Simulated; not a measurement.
# ZrO2: band edges, effective masses and transport, part 2 of 3

How do electrons and holes move in ZrO2? Find the band edges, their curvature and the transport coefficients against doping.

DFT PBEsol, scalar-relativistic, plane waves, PAW; PAW set soft_1.

So far, gap on the ground-state mesh (eV): step 2 (a first look on a coarse mesh) 3.87; step 3 (relaxing cell and atoms, k-mesh 8×8×8, smearing width 0.02 eV) 3.90. The relaxed cell has a = 3.999, c = 10.651 Å (conventional setting).

**4. Tight relaxation**

The runs that follow take small differences, which need a base closer to rest than an ordinary relaxation gives.

Input file input.yaml:

```yaml
crystal:
  lattice:
    - [-1.9993002352, 1.9993002352, 5.3257349486]
    - [1.9993002352, -1.9993002352, 5.3257349486]
    - [1.9993002352, 1.9993002352, -5.3257349486]
  atoms:
    - { symbol: Zr, position: [0.0, 0.0, 0.0] }
    - { symbol: Zr, position: [0.75, 0.25, 0.5] }
    - { symbol: O, position: [0.798637419, 0.798637419, 0.0] }
    - { symbol: O, position: [0.201362581, 0.201362581, 0.0] }
    - { symbol: O, position: [0.951362581, 0.451362581, 0.5] }
    - { symbol: O, position: [0.548637419, 0.048637419, 0.5] }
kpoints:
  mp_grid: { grid: [8, 8, 8] }
hamiltonian:
  xc: pbesol
  pseudopotentials: { kind: paw, paw: { folder: soft_1 }, xc_functional: pbe }
scf:
  occupations: { method: fixed }
output:
  forces: true
  stress: true
  eigenvalues: true
basis:
  ecutwfc: 600.0
relax:
  adjacent_minimum: "off"
  f_tol: 0.001
  max_steps: 60
  cell: { stress_tol: 0.01 }
```

On the command line:

```
$ dft run input.yaml --threads 4 --pin off --max-ram 16384MiB --backend cpu --events-out ev --progress --plain --runs-dir out
```

Numbers of over 12 decimals in the logs are rounded to 6 here.

The program printed:

```text
[...]
Crystal: 6 atoms, lattice volume = 85.152 Å³
Basis set: ecut = 600 eV, 2797 PW (Γ), FFT grids on a1+a3, a2+a3, a3, exchange–correlation on 64×64×100 points (8 copies of the dense FFT grid, shifted against one another)
Bands: 30, of which v1, the nominal top of the filled ones, is band 24 counted from 1 (23 counted from 0)
Symmetry: 16 space group operations
[...]
cell:  # Å, volume = 85.1508 Å³
    - [-1.999084, 1.999084, 5.326805]
    - [1.999084, -1.999084, 5.326805]
    - [1.999084, 1.999084, -5.326805]
  atoms:
    - { symbol: Zr, position: [0, 0, 0] }
    - { symbol: Zr, position: [0.75, 0.250000, 0.500000] }
    - { symbol: O, position: [0.798657, 0.798657, 0] }
    - { symbol: O, position: [0.201343, 0.201343, 0] }
    - { symbol: O, position: [0.951343, 0.451343, 0.500000] }
    - { symbol: O, position: [0.548657, 0.048657, 0.5] }
[key lines of the parts left out:]
SCF converged after 5 iterations
Free energy (F): -10511.311354 eV
Fermi energy:    6.856333 eV
P = ⅓ Tr σ = -0.0041 GPa (-0.041 kbar)
```

It took 21 s on 4 threads of Intel Xeon Platinum 8259CL at 2.50GHz (Skylake/Cascade Lake), shared host; peak memory 0.63 GiB; 78 s of CPU time.

Little changed from the start: no atom moved by 0.005 Å and no cell edge by 0.1 %.

This step gave:

- pressure: -0.004101 GPa
- gap on the ground-state mesh: 3.905 eV
- direct gap on the ground-state mesh: 4.123 eV

**5. Bands over the whole zone**

Transport needs the bands over the whole zone. They are solved at fixed density on 12×12×12 points, with empty bands.

Input file input.yaml:

```yaml
crystal:
  lattice:
    - [-1.9990836612, 1.9990836612, 5.3268049303]
    - [1.9990836612, -1.9990836612, 5.3268049303]
    - [1.9990836612, 1.9990836612, -5.3268049303]
  atoms:
    - { symbol: Zr, position: [0.0, 0.0, 0.0] }
    - { symbol: Zr, position: [0.75, 0.25, 0.5] }
    - { symbol: O, position: [0.7986569672, 0.7986569672, 0.0] }
    - { symbol: O, position: [0.2013430328, 0.2013430328, 0.0] }
    - { symbol: O, position: [0.9513430328, 0.4513430328, 0.5] }
    - { symbol: O, position: [0.5486569672, 0.0486569672, 0.5] }
kpoints:
  mp_grid: { grid: [8, 8, 8] }
  band_path:
    path:
      - [[0.0, 0.0, 0.0], [0.0, 0.0, 0.5], [0.25, 0.25, 0.25], [0.0, 0.5, 0.0], [0.0, 0.0, 0.0], [0.5, 0.5, -0.5], [0.28521019, 0.71478981, -0.28521019]]
      - [[-0.28521019, 0.28521019, 0.28521019], [0.0, 0.0, 0.0]]
      - [[0.0, 0.0, 0.5], [-0.07042038, 0.07042038, 0.5]]
      - [[0.5, 0.5, -0.07042038], [0.5, 0.5, -0.5]]
    npoints: 8
hamiltonian:
  xc: pbesol
  pseudopotentials: { kind: paw, paw: { folder: soft_1 }, xc_functional: pbe }
scf:
  occupations: { method: gaussian, width: 0.01 }
  n_extra_bands: 12
output:
  eigenvalues: true
  boltztrap: { nscf_kmesh: [12, 12, 12] }
basis:
  ecutwfc: 600.0
checkpoint:
  read: start.run
  write: ck
  compress: false
  write_wavefunctions: false
  write_every: 100000
```

The program printed:

```text
Warning: checkpoint.read: basis.xc_grid differs: saved 2, current 1 (points along each axis for each point of the dense box; where the key is left out runs that use forces, runs that use the stress, dielectric runs by a finite field, finite-displacement phonons, runs of phonons.displacement_patterns under a GGA or a meta-GGA, phonons by method: dfpt, dielectric runs by the response, runs on support functions, runs on [...]
[...]
Crystal: 6 atoms, lattice volume = 85.151 Å³
Basis set: ecut = 600 eV, 2797 PW (Γ), FFT grids on a1+a3, a2+a3, a3
Bands: 36, of which v1, the nominal top of the filled ones, is band 24 counted from 1 (23 counted from 0)
Symmetry: 16 space group operations
[...]
k-points: 59 of 512
[...]
SCF iter   2: F=-10511.311417 eV  HF=-10511.311417 eV  |F-HF|=9.82e-11  |Δ(HF+E_count)|=   1.34e-7  Δρ=5.62e-7  dr2=1.15e-10  ethr=1.00e-12  ⟨swp⟩=5.6  Hψ=6647  notcnv=0
SCF 1 converged in 2 iterations: F = -10511.311417 eV  dr2 = 1.15e-10
[...]
NSCF: frozen V_eff on 76 k-points
[...]
SCF converged after 2 iterations
Free energy (F): -10511.311417 eV
[...]
Internal energy: -10511.311417 eV  (E = F + TS)
E sigma→0 (E₀):  -10511.311417 eV
Fermi energy:    8.808827 eV
[...]
--- Band table (eV; the first three rows and the last of 59) ---
  k-point 0: bands = [... 20 lower, 6.5518, 6.5518, 6.5830, 6.5830, 10.7613, 11.8729, 12.4617, 13.2912, ... 8 higher]
  k-point 1: bands = [... 20 lower, 6.2138, 6.2797, 6.3021, 6.6743, 11.3354, 11.9697, 12.8636, 12.9417, ... 8 higher]
  k-point 2: bands = [... 20 lower, 5.7624, 6.0821, 6.5449, 6.7724, 11.8865, 12.1823, 12.4921, 12.6156, ... 8 higher]
  k-point 58: bands = [... 20 lower, 6.2405, 6.2405, 6.8563, 6.8563, 11.2707, 11.2707, 13.2602, 13.2602, ... 8 higher]
```

The job ended after 14 s (4 threads; peak memory 0.68 GiB; 52 s of CPU time).

The electronic bands at the labelled points (eV, zero at the Fermi level of the run; v1 is the highest filled band, c1 the lowest empty one):

| point | v4 | v3 | v2 | v1 | c1 | c2 | c3 | c4 |
| --- | --- | --- | --- | --- | --- | --- | --- | --- |
| Γ | -2.26 | -2.26 | -2.23 | -2.23 | 1.95 | 3.06 | 3.65 | 4.48 |
| halfway | -3.05 | -2.73 | -2.26 | -2.04 | 3.08 | 3.37 | 3.68 | 3.81 |
| X | -3.31 | -3.31 | -2.03 | -2.03 | 3.38 | 3.38 | 3.61 | 3.61 |
| halfway | -3.15 | -3.15 | -2.10 | -2.10 | 3.40 | 3.40 | 3.58 | 3.58 |
| P | -2.99 | -2.99 | -2.20 | -2.20 | 3.43 | 3.43 | 3.54 | 3.54 |
| halfway | -3.09 | -2.66 | -2.30 | -2.18 | 3.18 | 3.38 | 3.59 | 3.89 |
| N | -3.31 | -2.60 | -2.49 | -2.21 | 3.40 | 3.44 | 3.94 | 4.04 |
| halfway | -2.88 | -2.54 | -2.27 | -2.21 | 2.90 | 3.40 | 3.60 | 3.84 |
| Γ | -2.26 | -2.26 | -2.23 | -2.23 | 1.95 | 3.06 | 3.65 | 4.48 |
| halfway | -2.45 | -2.45 | -2.04 | -2.04 | 2.09 | 2.88 | 4.31 | 4.46 |
| M | -2.57 | -2.57 | -1.95 | -1.95 | 2.46 | 2.46 | 4.45 | 4.45 |
| halfway | -2.88 | -2.44 | -2.33 | -2.11 | 2.76 | 3.25 | 3.50 | 4.11 |
| S | -2.85 | -2.63 | -2.54 | -2.19 | 3.34 | 3.43 | 3.92 | 4.09 |
| jump to S0 | -2.85 | -2.63 | -2.54 | -2.19 | 3.34 | 3.43 | 3.92 | 4.09 |
| halfway | -3.00 | -2.60 | -2.28 | -2.22 | 3.10 | 3.46 | 3.66 | 3.68 |
| Γ | -2.26 | -2.26 | -2.23 | -2.23 | 1.95 | 3.06 | 3.65 | 4.48 |
| jump to X | -3.31 | -3.31 | -2.03 | -2.03 | 3.38 | 3.38 | 3.61 | 3.61 |
| halfway | -3.27 | -3.27 | -2.03 | -2.03 | 3.37 | 3.37 | 3.61 | 3.61 |
| R | -3.18 | -3.18 | -2.05 | -2.05 | 3.35 | 3.35 | 3.62 | 3.62 |
| jump to G | -3.18 | -3.18 | -2.05 | -2.05 | 3.35 | 3.35 | 3.62 | 3.62 |
| halfway | -2.51 | -2.51 | -2.34 | -2.34 | 3.11 | 3.11 | 3.96 | 3.96 |
| M | -2.57 | -2.57 | -1.95 | -1.95 | 2.46 | 2.46 | 4.45 | 4.45 |

The path shows an indirect gap of 3.90 eV (valence top at M, conduction bottom at Γ). The least direct gap is 4.12 eV.

**6. Locating the extrema**

An extremum need not lie on a mesh point. Small steps around each candidate give slope and curvature, and a Newton step moves towards the true extremum.

input.yaml, the sections that differ from step 5:

```yaml
kpoints:
  mp_grid: { grid: [8, 8, 8] }
output:
  eigenvalues: true
  eigenstates:
    kpoints:
      - [0.0, 0.0, 0.416666667]
      - [-0.022252114, 0.022252114, 0.438918781]
      - [0.022252114, -0.022252114, 0.438918781]
      - [0.059293502, 0.059293502, 0.357373165]
      - [0.0, 0.0, 0.448135908]
      - [-0.031469241, 0.031469241, 0.416666667]
      - [0.026192217, 0.057661458, 0.39047445]
      - [-0.057661458, -0.026192217, 0.474328125]
      - [0.057661458, 0.026192217, 0.39047445]
      - [-0.026192217, -0.057661458, 0.474328125]
      - [0.022252114, -0.022252114, 0.394414553]
      - [-0.022252114, 0.022252114, 0.394414553]
      - [-0.059293502, -0.059293502, 0.475960169]
      - [0.0, 0.0, 0.385197425]
      - [0.031469241, -0.031469241, 0.416666667]
      - [-0.026192217, -0.057661458, 0.442858883]
      - [0.057661458, 0.026192217, 0.359005209]
      - [-0.057661458, -0.026192217, 0.442858883]
      - [0.026192217, 0.057661458, 0.359005209]
# crystal, hamiltonian, scf, basis, checkpoint: as in step 5
```

The program printed:

```text
[...]
Crystal: 6 atoms, lattice volume = 85.151 Å³
Basis set: ecut = 600 eV, 2797 PW (Γ), FFT grids on a1+a3, a2+a3, a3
Bands: 36, of which v1, the nominal top of the filled ones, is band 24 counted from 1 (23 counted from 0)
Symmetry: 16 space group operations
[...]
k-points: 59 of 512
[...]
SCF iter   2: F=-10511.311417 eV  HF=-10511.311417 eV  |F-HF|=9.82e-11  |Δ(HF+E_count)|=   1.34e-7  Δρ=5.62e-7  dr2=1.15e-10  ethr=1.00e-12  ⟨swp⟩=5.6  Hψ=6647  notcnv=0
SCF 1 converged in 2 iterations: F = -10511.311417 eV  dr2 = 1.15e-10
[...]
SCF converged after 2 iterations
Free energy (F): -10511.311417 eV
[...]
Internal energy: -10511.311417 eV  (E = F + TS)
E sigma→0 (E₀):  -10511.311417 eV
Fermi energy:    8.808827 eV
[...]
--- Band table (eV; the first three rows and the last of 59) ---
  k-point 0: bands = [... 20 lower, 6.5518, 6.5518, 6.5830, 6.5830, 10.7613, 11.8729, 12.4617, 13.2912, ... 8 higher]
  k-point 1: bands = [... 20 lower, 6.2138, 6.2797, 6.3021, 6.6743, 11.3354, 11.9697, 12.8636, 12.9417, ... 8 higher]
  k-point 2: bands = [... 20 lower, 5.7624, 6.0821, 6.5449, 6.7724, 11.8865, 12.1823, 12.4921, 12.6156, ... 8 higher]
  k-point 58: bands = [... 20 lower, 6.2405, 6.2405, 6.8563, 6.8563, 11.2707, 11.2707, 13.2602, 13.2602, ... 8 higher]
```

It took 4.3 s on 4 threads; peak memory 0.6 GiB.

**7. Curvature at the band edges**

The curvature is taken from levels at small steps around each extremum, in 13 directions and at two step lengths.

input.yaml, the sections that differ from step 6:

```yaml
output:
  eigenvalues: true
  eigenstates:
    kpoints:
      - [0.0, 0.0, 0.0]
      - [-0.002545312, 0.002545312, 0.002545312]
      - [0.002545312, -0.002545312, 0.002545312]
      - [0.006782299, 0.006782299, -0.006782299]
      - [0.0, 0.0, 0.003599615]
      - [-0.003599615, 0.003599615, 0.0]
      - [0.002996002, 0.006595617, -0.002996002]
      - [-0.006595617, -0.002996002, 0.006595617]
      [... 151 more points cut here ...]
# crystal, kpoints, hamiltonian, scf, basis, checkpoint: as in step 6
```

The program printed:

```text
[...]
Crystal: 6 atoms, lattice volume = 85.151 Å³
Basis set: ecut = 600 eV, 2797 PW (Γ), FFT grids on a1+a3, a2+a3, a3
Bands: 36, of which v1, the nominal top of the filled ones, is band 24 counted from 1 (23 counted from 0)
Symmetry: 16 space group operations
[...]
k-points: 59 of 512
[...]
SCF iter   2: F=-10511.311417 eV  HF=-10511.311417 eV  |F-HF|=9.82e-11  |Δ(HF+E_count)|=   1.34e-7  Δρ=5.62e-7  dr2=1.15e-10  ethr=1.00e-12  ⟨swp⟩=5.6  Hψ=6647  notcnv=0
SCF 1 converged in 2 iterations: F = -10511.311417 eV  dr2 = 1.15e-10
[...]
SCF converged after 2 iterations
Free energy (F): -10511.311417 eV
[...]
Internal energy: -10511.311417 eV  (E = F + TS)
E sigma→0 (E₀):  -10511.311417 eV
Fermi energy:    8.808827 eV
[...]
--- Band table (eV; the first three rows and the last of 59) ---
  k-point 0: bands = [... 20 lower, 6.5518, 6.5518, 6.5830, 6.5830, 10.7613, 11.8729, 12.4617, 13.2912, ... 8 higher]
  k-point 1: bands = [... 20 lower, 6.2138, 6.2797, 6.3021, 6.6743, 11.3354, 11.9697, 12.8636, 12.9417, ... 8 higher]
  k-point 2: bands = [... 20 lower, 5.7624, 6.0821, 6.5449, 6.7724, 11.8865, 12.1823, 12.4921, 12.6156, ... 8 higher]
  k-point 58: bands = [... 20 lower, 6.2405, 6.2405, 6.8563, 6.8563, 11.2707, 11.2707, 13.2602, 13.2602, ... 8 higher]
```

Wall time 13 s (4 threads); peak memory 0.69 GiB.

This step gave:

- gap: 3.905 eV
- least direct gap at the extrema: 4.178 eV

Principal masses from central differences at 0.008 and 0.03 1/Å; none where several bands meet, where no mass tensor could be fitted or where the gap at the point is too small for a parabola. Band extrema:

| band | point | k1 | k2 | k3 | valleys in the zone | degeneracy | E - E_VBM (eV) | direct gap there (eV) | m1 (m_e) | m2 (m_e) | m3 (m_e) | DOS mass of one valley (m_e) | conductivity mass (m_e) | non-parabolicity (1/eV) |
| --- | --- | --- | --- | --- | --- | --- | --- | --- | --- | --- | --- | --- | --- | --- |
| conduction | Γ | 0 | 0 | 0 | 1 | 1 | 3.905 | 4.178 | 0.443 | 0.443 | 2.27 | 0.764 | 0.605 | - |
| valence | M | -0.5 | -0.5 | -0.5 | 1 | 2 | 0 | 4.414 | - | - | - | - | - | - |
| valence | Γ-X 0.83 | 0 | 0 | 0.4142 | 4 | 1 | -0.0209 | 5.142 | 1.04 | 2.64 | 2.76 | 1.96 | 1.76 | - |

Cartesian directions of the cell. Directional masses, by row:

| band | point | branch from the edge | offset from the edge (eV) | m along 100 (m_e) | m along 010 (m_e) | m along 001 (m_e) | m along 110 (m_e) | m along 101 (m_e) | m along 011 (m_e) | m along 111 (m_e) |
| --- | --- | --- | --- | --- | --- | --- | --- | --- | --- | --- |
| conduction | Γ | 1 | 0 | 0.443 | 0.443 | 2.27 | 0.443 | 0.742 | 0.742 | 0.605 |
| valence | M | 1 | 0 | 1.37 | 1.37 | 3.47 | 0.885 | 1.96 | 1.96 | 1.21 |
| valence | M | 2 | 0 | 0.655 | 0.655 | 3.47 | 0.885 | 1.1 | 1.1 | 1.15 |
| valence | Γ-X 0.83 | 1 | 0 | 2.7 | 2.7 | 1.04 | 2.64 | 1.5 | 1.5 | 1.74 |

The band alignment (eV, zero at the valence-band maximum):

|  | energy (eV) |
| --- | --- |
| conduction Γ | 3.90 |
| valence M | 0.00 |
| valence M | 0.00 |
| valence Γ-X 0.83 | -0.02 |

The refined gap is 3.905 eV, within a few meV of the value on the ground-state mesh.

(Continued in part 3 of 3.)

[Launcher and loader lines and one remark on files are left out of these logs.]

[Logs are printed without paths, hosts, clocks, repeated set-up lines and the standing remarks that a program may print on its own settings, such as how far it seeks lower states.]

[Hosts, paths, dates, database ids (printed as entryN), source tags and the programs' standing remarks are cut or masked in the printed files.]
